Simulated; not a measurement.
## InS (Pnnm): the HSE06 gap against the k mesh of the hybrid

Wanted: the cheapest k mesh of the hybrid that holds the HSE06 gap of InS (Pnnm).

Method: DFT, HSE06, plane waves, PAW.

Report form: the programs' logs are mostly left out.

The database entry behind the starting cell differs from later determinations by our own check (old, unrefined inner coordinates), so it need not match the best structure at ambient conditions.

### 1. The structure

Symmetry: Pnnm, No. 58, orthorhombic system. The conventional cell has a = 4.443 Å, b = 10.642 Å, c = 3.940 Å, α = 90.00°, β = 90.00°, γ = 90.00°. Nearest to In lie 3 S at 2.56 to 2.58 Å and 1 In at 2.80 Å. S has 3 In at 2.56 to 2.58 Å nearest. Farther neighbours and most contacts between anions are not listed.

The cell and positions come from the Crystallography Open Database and are kept as given unless a step says otherwise. The default PAW set here is soft_2. Its files were made with PBE.

### 2. k mesh of the hybrid: 2×1×2

File input.yaml:

```yaml
crystal:
  lattice:
    - [4.443, 0.0, 0.0]
    - [0.0, 10.642, 0.0]
    - [0.0, 0.0, 3.94]
  atoms:
    - { symbol: In, position: [0.125, 0.121, 0.0] }
    - { symbol: In, position: [0.875, 0.879, 0.0] }
    - { symbol: In, position: [0.625, 0.379, 0.5] }
    - { symbol: In, position: [0.375, 0.621, 0.5] }
    - { symbol: S, position: [0.995, 0.355, 0.0] }
    - { symbol: S, position: [0.005, 0.645, 0.0] }
    - { symbol: S, position: [0.495, 0.145, 0.5] }
    - { symbol: S, position: [0.505, 0.855, 0.5] }
kpoints:
  mp_grid: { grid: [2, 1, 2] }
  band_path:
    path:
      - [0.0, 0.0, 0.0]
      - [0.5, 0.0, 0.0]
      - [0.5, 0.5, 0.0]
      - [0.0, 0.5, 0.0]
      - [0.0, 0.0, 0.5]
      - [0.5, 0.0, 0.5]
      - [0.5, 0.5, 0.5]
      - [0.0, 0.5, 0.5]
      - [0.4, 0.0, 0.0]
      - [0.0, 0.3, 0.0]
    npoints: 1
hamiltonian:
  xc: hse06
scf:
  occupations: { method: fixed }
  n_extra_bands: 6
output:
  eigenvalues: true
```

On the command line:

```sh
$ dft run input.yaml --threads 3 --pin off --max-ram 92160MiB --backend cuda --events-out ev --progress --plain --runs-dir out --devices 1 --max-vram 13GiB
```

It took 21 s on 1 × NVIDIA H100 80GB HBM3 (shared by 6 runs) with 3 threads of AMD EPYC 7R13 (Zen 3), shared host; peak memory 1.2 GiB.

Numbers from this step:

```yaml
gap: 1.342 eV
valence_top_at: k = (0.400, 0.000, 0.000)
conduction_bottom_at: k = (0.000, 0.300, 0.000)
least_direct_gap: 2.148 eV
exact_exchange_fraction: 0.25
```

The gap is indirect, with the least direct gap 0.81 eV higher.

### 3. k mesh of the hybrid: 2×2×4

Edit input.yaml of step 2 so:

```diff
@@ -15,3 +15,3 @@
 kpoints:
-  mp_grid: { grid: [2, 1, 2] }
+  mp_grid: { grid: [2, 2, 4] }
   band_path:
```

The job ended after 31 s (1 × NVIDIA H100 80GB HBM3 (shared by 6 runs) with 3 threads; peak memory 1.3 GiB).

Numbers from this step:

```
gap                  : 1.349 eV
valence top at       : k = (0.400, 0.000, 0.000)
conduction bottom at : k = (0.000, 0.300, 0.000)
least direct gap     : 2.194 eV
```

The gap is 1.349 eV, +0.007 eV from the run before at this level.

### 4. k mesh of the hybrid: 4×2×4

Edit input.yaml of step 3 so:

```diff
@@ -15,3 +15,3 @@
 kpoints:
-  mp_grid: { grid: [2, 2, 4] }
+  mp_grid: { grid: [4, 2, 4] }
   band_path:
@@ -36 +36,5 @@
   eigenvalues: true
+  write_density: true
+  write_potential: true
+  elf: true
+  volumetric_format: npy
```

Run time: 37 s. Hardware: 1 × NVIDIA H100 80GB HBM3 (shared by 6 runs) with 3 threads; peak memory 1.4 GiB; 59 s of CPU time.

Numbers from this step:

* gap: 1.351 eV
* valence top at: k = (0.400, 0.000, 0.000)
* conduction bottom at: k = (0.000, 0.300, 0.000)
* least direct gap: 2.198 eV

The gap is 1.351 eV, +0.003 eV from the run before at this level.

### 5. k mesh of the hybrid: 4×2×6

Edit input.yaml of step 4 so:

```diff
@@ -15,3 +15,3 @@
 kpoints:
-  mp_grid: { grid: [4, 2, 4] }
+  mp_grid: { grid: [4, 2, 6] }
   band_path:
@@ -36,5 +36 @@
   eigenvalues: true
-  write_density: true
-  write_potential: true
-  elf: true
-  volumetric_format: npy
```

It took 43 s on 1 × NVIDIA H100 80GB HBM3 (shared by 6 runs) with 3 threads; peak memory 1.6 GiB; 67 s of CPU time.

Numbers from this step:

```
gap                  : 1.354 eV
valence top at       : k = (0.400, 0.000, 0.000)
conduction bottom at : k = (0.000, 0.300, 0.000)
least direct gap     : 2.198 eV
```

The gap is 1.354 eV, +0.002 eV from the run before at this level.

### 6. The series

Differences are against the last row; a negative gap means that bands overlap, and a run with a band path holds that path's time. Times are wall times on 1 × NVIDIA H100 80GB HBM3 (shared by 6 runs) with 3 threads of AMD EPYC 7R13 (Zen 3), shared host, good to a factor of about two.

| k mesh of the hybrid | gap (eV) | direct gap (eV) | gap error (eV) | energy error (meV/atom) | irreducible k | time |
| --- | --- | --- | --- | --- | --- | --- |
| 2×1×2 | 1.342 | 2.148 | −0.012 | +38.6 | 4 | 21 s |
| 2×2×4 | 1.349 | 2.194 | −0.005 | +6.3 | 12 | 31 s |
| 4×2×4 | 1.351 | 2.198 | −0.002 | +1.0 | 18 | 37 s |
| 4×2×6 | 1.354 | 2.198 | +0.000 | +0.0 | 24 | 43 s |

### 7. Outcome

| Quantity | Value |
| --- | --- |
| 2×1×2 | 1.342 eV |
| 2×2×4 | 1.349 eV |
| 4×2×4 | 1.351 eV |
| 4×2×6 | 1.354 eV |

**Reading.** The gap holds to 0.02 eV from 2×1×2 on, the cheapest setting tried. At 2×1×2 the gap is off by −0.012 eV and the energy by +39 meV/atom. The gap is read over the mesh and added points near the edges, so meshes differ mainly through the density and, for a hybrid, the exchange operator.

[Paths, hosts, dates, memory and timing lines, banners, echoed tables and standing remarks are left out of the program output.]

[Logs are printed without paths, hosts, clocks, repeated set-up lines and the standing remarks that a program may print on its own settings, such as how far it seeks lower states.]

[Runs of the session that timed out or met a known fault of the program may be left out.]

[Cells called generated may have been cut or substituted from an entry of the Crystallography Open Database or the Materials Project.]

[Hosts, paths, dates, database ids (printed as entryN), source tags and the programs' standing remarks are cut or masked in the printed files.]
